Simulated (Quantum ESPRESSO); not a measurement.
**BN (F-43m): modes at Γ and the response to a field**

Aim: the zone-centre modes of BN (F-43m).

Main program and level: Quantum ESPRESSO 7.5; DFT LDA, scalar-relativistic, plane waves, PseudoDojo norm-conserving pseudopotentials.

### 1. The structure

The structure is cubic, space group F-43m (No. 216). The conventional cell has a = 3.626 Å, b = 3.626 Å, c = 3.626 Å, α = 90.00°, β = 90.00°, γ = 90.00°. Nearest to B lie 4 N at 1.57 Å. N has 4 B at 1.57 Å nearest. Farther neighbours and most contacts between anions are not listed.

### 2. A first look

A cheap run with smearing and empty bands tells whether the crystal has a gap, which decides between fixed occupations and smearing later on.

probe.in reads:

```
&control
   calculation = 'scf'
   prefix = 'x'
   outdir = './tmp'
   pseudo_dir = './pseudo'
   tprnfor = .true.
   tstress = .true.
   verbosity = 'high'
/
&system
   ibrav = 0
   nat = 2
   ntyp = 2
   ecutwfc = 92.0
   occupations = 'smearing'
   smearing = 'gaussian'
   degauss = 0.01
/
&electrons
   conv_thr = 1.0d-07
   mixing_beta = 0.7
   electron_maxstep = 100
/
ATOMIC_SPECIES
 B      10.8100  B.upf
 N      14.0070  N.upf
CELL_PARAMETERS angstrom
    -1.813001000    0.000000000    1.813001000
     0.000000000    1.813001000    1.813001000
    -1.813001000    1.813001000    0.000000000
ATOMIC_POSITIONS crystal
 B      0.000000000   0.000000000   0.000000000
 N      0.750000000   0.750000000   0.750000000
K_POINTS automatic
 8 8 8 0 0 0
```

Started as:

```
$ OMP_NUM_THREADS=1 mpirun -n 4 pw.x -nk 4 -in probe.in > probe.out
```

Log:

```text
[banners, grids, parts of the stress and lines that vanish by symmetry left out]
Program PWSCF v.7.5
     Message from routine setup:
     using ibrav=0 with symmetry is DISCOURAGED, use correct ibrav instead
[...]
kinetic-energy cutoff     =      92.0000  Ry
     charge density cutoff     =     368.0000  Ry
     scf convergence threshold =      1.0E-07
[...]
Exchange-correlation= SLA  PW   NOGX NOGC
                           (   1   4   0   0   0   0   0)
[...]
24 Sym. Ops. (no inversion) found
[...]
(     0          1          0      )
                  (     0          0          1      )
[...]
(  0.0000000  1.0000000  0.0000000 )
                  ( -0.0000000 -0.0000000  1.0000000 )
[...]
(     1          0         -1      )
                  (     0          0         -1      )
[...]
(  0.0000000  1.0000000  0.0000000 )
[...]
(    -1          0          1      )
                  (    -1          0          0      )
[...]
( -0.0000000 -0.0000000  1.0000000 )
                  (  0.0000000 -1.0000000 -0.0000000 )
[...]
number of k points=    29  Gaussian smearing, width (Ry)=  0.0100
[...]
End of self-consistent calculation
[...]
the Fermi energy is    14.5872 ev
!    total energy              =     -26.85054807 Ry
[...]
convergence has been achieved in   6 iterations
[...]
atom    1 type  1   force =     0.00000000    0.00000000    0.00000000
     atom    2 type  2   force =     0.00000000    0.00000000    0.00000000
[...]
Total force =     0.000000     Total SCF correction =     0.000000
[...]
total   stress  (Ry/bohr**3)                   (kbar)     P=     -139.06
[...]
XML data file, charge density, pseudopotentials, collected wavefunctions

   JOB DONE.
```

Run time: 1.6 s. Hardware: 4 MPI ranks of Arm Neoverse V1, shared host.

Numbers from this step:

| Quantity | Value |
| --- | --- |
| volume per atom | 5.959 Å³ |
| pressure | -13.91 GPa |
| gap on the k-mesh | 4.406 eV |

A gap of 4.4 eV opens on this mesh, so the crystal is taken as an insulator; the start stands at -14 GPa.

### 3. Relaxation

The relaxation runs at a cutoff a fifth above that of the response, since stress converges more slowly with the basis than frequencies do. Forces and stress are brought to rest with tight thresholds.

relax.in reads:

```
&control
   calculation = 'vc-relax'
   prefix = 'x'
   outdir = './tmp'
   pseudo_dir = './pseudo'
   tprnfor = .true.
   tstress = .true.
   forc_conv_thr = 2.0d-05
   etot_conv_thr = 1.0d-07
   nstep = 40
/
&system
   ibrav = 0
   nat = 2
   ntyp = 2
   ecutwfc = 110
   occupations = 'fixed'
   nbnd = 6
/
&electrons
   conv_thr = 1.0d-11
   mixing_beta = 0.7
   electron_maxstep = 100
/
&ions
/
&cell
   press_conv_thr = 0.2
/
ATOMIC_SPECIES
 B      10.8100  B.upf
 N      14.0070  N.upf
CELL_PARAMETERS angstrom
    -1.813001000    0.000000000    1.813001000
     0.000000000    1.813001000    1.813001000
    -1.813001000    1.813001000    0.000000000
ATOMIC_POSITIONS crystal
 B      0.000000000   0.000000000   0.000000000
 N      0.750000000   0.750000000   0.750000000
K_POINTS automatic
 10 10 10 0 0 0
```

Started as:

```
$ OMP_NUM_THREADS=1 mpirun -n 4 pw.x -nk 4 -in relax.in > relax.out
```

Log:

```text
[banners, grids, parts of the stress and lines that vanish by symmetry left out]
[banner, memory and clock lines left out]
Program PWSCF v.7.5

[...]
kinetic-energy cutoff     =     110.0000  Ry
     charge density cutoff     =     440.0000  Ry
     scf convergence threshold =      1.0E-11
[...]
energy convergence thresh.=      1.0E-07
     force convergence thresh. =      2.0E-05
     press convergence thresh. =      2.0E-01
     Exchange-correlation= SLA  PW   NOGX NOGC
                           (   1   4   0   0   0   0   0)
[...]
24 Sym. Ops. (no inversion) found
[...]
number of k points=    47
[...]
c_bands:  1 eigenvalues not converged
[...]
End of self-consistent calculation
[...]
highest occupied, lowest unoccupied level (ev):    10.7637   15.1703
!    total energy              =     -26.85058789 Ry
[...]
convergence has been achieved in  14 iterations
[...]
atom    1 type  1   force =    -0.00000000   -0.00000000    0.00000000
     atom    2 type  2   force =    -0.00000000   -0.00000000    0.00000000
     Total force =     0.000000     Total SCF correction =     0.000000
[...]
total   stress  (Ry/bohr**3)                   (kbar)     P=     -138.85
[...]
number of bfgs steps    =   0
[...]
CELL_PARAMETERS (angstrom)
[...]
ATOMIC_POSITIONS (crystal)
B                0.0000000000        0.0000000000       -0.0000000000
N                0.7500000000        0.7500000000        0.7500000000
[...]
New effective cutoffs (rho, wfc):  461.26  115.36
[...]
End of self-consistent calculation
[...]
highest occupied, lowest unoccupied level (ev):    11.9333   16.4367
!    total energy              =     -26.85072627 Ry
[...]
convergence has been achieved in   9 iterations
[...]
atom    1 type  1   force =     0.00000000    0.00000000   -0.00000000
     atom    2 type  2   force =    -0.00000000   -0.00000000    0.00000000
     Total force =     0.000000     Total SCF correction =     0.000000
[...]
total   stress  (Ry/bohr**3)                   (kbar)     P=      147.34
[...]
number of bfgs steps    =   1
[...]
CELL_PARAMETERS (angstrom)
[...]
ATOMIC_POSITIONS (crystal)
B               -0.0000000000        0.0000000000       -0.0000000000
N                0.7500000000        0.7500000000        0.7500000000
[...]
ATOMIC_POSITIONS (crystal)
[...]
New effective cutoffs (rho, wfc):  450.74  112.73
[...]
End of self-consistent calculation
[...]
highest occupied, lowest unoccupied level (ev):    11.3591   15.8161
!    total energy              =     -26.85200999 Ry
[...]
convergence has been achieved in   6 iterations
[...]
atom    1 type  1   force =    -0.00000000    0.00000000   -0.00000000
     atom    2 type  2   force =    -0.00000000    0.00000000    0.00000000
     Total force =     0.000000     Total SCF correction =     0.000000
[...]
total   stress  (Ry/bohr**3)                   (kbar)     P=       -0.30
[...]
number of bfgs steps    =   3
[...]
small trust_radius: resetting bfgs history
[...]
CELL_PARAMETERS (angstrom)
[...]
ATOMIC_POSITIONS (crystal)
[...]
New effective cutoffs (rho, wfc):  450.78  112.74
[...]
End of self-consistent calculation
[...]
highest occupied, lowest unoccupied level (ev):    11.3616   15.8188
!    total energy              =     -26.85200999 Ry
[...]
convergence has been achieved in   6 iterations
[...]
atom    1 type  1   force =     0.00000000   -0.00000000    0.00000000
     atom    2 type  2   force =    -0.00000000    0.00000000   -0.00000000
     Total force =     0.000000     Total SCF correction =     0.000000
[...]
total   stress  (Ry/bohr**3)                   (kbar)     P=        0.31
[...]
number of bfgs steps    =   4
[...]
resetting bfgs history
     Message from routine bfgs:
[...]
CELL_PARAMETERS (angstrom)
[...]
ATOMIC_POSITIONS (crystal)
[...]
New effective cutoffs (rho, wfc):  450.78  112.74
[...]
End of self-consistent calculation
[...]
highest occupied, lowest unoccupied level (ev):    11.3616   15.8188
!    total energy              =     -26.85200999 Ry
[...]
convergence has been achieved in   1 iterations
[...]
atom    1 type  1   force =     0.00000000    0.00000000    0.00000000
     atom    2 type  2   force =    -0.00000000   -0.00000000    0.00000000
     Total force =     0.000000     Total SCF correction =     0.000000
[...]
total   stress  (Ry/bohr**3)                   (kbar)     P=        0.31
[...]
Message from routine bfgs:
[...]
bfgs failed after   6 scf cycles and   4 bfgs steps, convergence not achieved
[...]
End of BFGS Geometry Optimization
     Final enthalpy           =     -26.8520099898 Ry
     File ./tmp/x.bfgs deleted, as requested
[...]
CELL_PARAMETERS (angstrom)
[...]
ATOMIC_POSITIONS (crystal)
B               -0.0000000000        0.0000000000        0.0000000000
N                0.7500000000        0.7500000000        0.7500000000
[...]
XML data file, charge density, pseudopotentials, collected wavefunctions
```

It took 14 s on 4 MPI ranks.

The run stopped without converging: the BFGS search stopped short of its thresholds.

Forces and stress had fallen to the noise beside the minimum, so the last cell was taken on.

Over 6 steps the volume went from 5.959 to 5.742 Å³ an atom and the energy fell by 9.67 meV an atom.

### 4. Ground state

Perturbation theory inherits every error of the wavefunctions, so the threshold is set near the limit of the arithmetic. With a gap, occupations are fixed, which also allows the response to an electric field.

scf.in reads:

```
&control
   calculation = 'scf'
   prefix = 'x'
   outdir = './tmp'
   pseudo_dir = './pseudo'
   tprnfor = .true.
   tstress = .true.
/
&system
   ibrav = 0
   nat = 2
   ntyp = 2
   ecutwfc = 92.0
   occupations = 'fixed'
   nbnd = 6
/
&electrons
   conv_thr = 1.0d-12
   mixing_beta = 0.7
   electron_maxstep = 100
/
ATOMIC_SPECIES
 B      10.8100  B.upf
 N      14.0070  N.upf
CELL_PARAMETERS angstrom
    -1.790680992    0.000000000    1.790680992
     0.000000000    1.790680992    1.790680992
    -1.790680992    1.790680992    0.000000000
ATOMIC_POSITIONS crystal
 B      0.000000000   0.000000000   0.000000000
 N      0.750000000   0.750000000   0.750000000
K_POINTS automatic
 12 12 12 0 0 0
```

Started as:

```
$ OMP_NUM_THREADS=1 mpirun -n 4 pw.x -nk 4 -in scf.in > scf.out
```

Log:

```text
[banners, grids, parts of the stress and lines that vanish by symmetry left out]
[banner, memory and clock lines left out]
Program PWSCF v.7.5

[...]
kinetic-energy cutoff     =      92.0000  Ry
     charge density cutoff     =     368.0000  Ry
     scf convergence threshold =      1.0E-12
[...]
Exchange-correlation= SLA  PW   NOGX NOGC
                           (   1   4   0   0   0   0   0)
[...]
24 Sym. Ops. (no inversion) found
[...]
number of k points=    72
[...]
c_bands:  1 eigenvalues not converged
[...]
c_bands:  1 eigenvalues not converged
[...]
End of self-consistent calculation
[...]
highest occupied, lowest unoccupied level (ev):    11.3616   15.8188
!    total energy              =     -26.85198683 Ry
[...]
convergence has been achieved in  14 iterations
[...]
atom    1 type  1   force =     0.00000000    0.00000000    0.00000000
     atom    2 type  2   force =     0.00000000   -0.00000000   -0.00000000
     Total force =     0.000000     Total SCF correction =     0.000000
[...]
total   stress  (Ry/bohr**3)                   (kbar)     P=        0.28
[...]
XML data file, charge density, pseudopotentials, collected wavefunctions
```

Run time: 4 s. Hardware: 4 MPI ranks; 16 s of CPU time.

Read from the output:

```
volume per atom   : 5.742 Å³
pressure          : 0.02800 GPa
gap on the k-mesh : 4.457 eV
```

The cell stands at 0.028 GPa, close enough for phonons.

[end of part 1 of 2]

[Host names and launcher messages were left out of these logs when they were recorded.]

[Logs are printed without paths, hosts, clocks, repeated set-up lines and the standing remarks that a program may print on its own settings, such as how far it seeks lower states.]

[Hosts, paths, dates, database ids (printed as entryN), source tags and the programs' standing remarks are cut or masked in the printed files.]
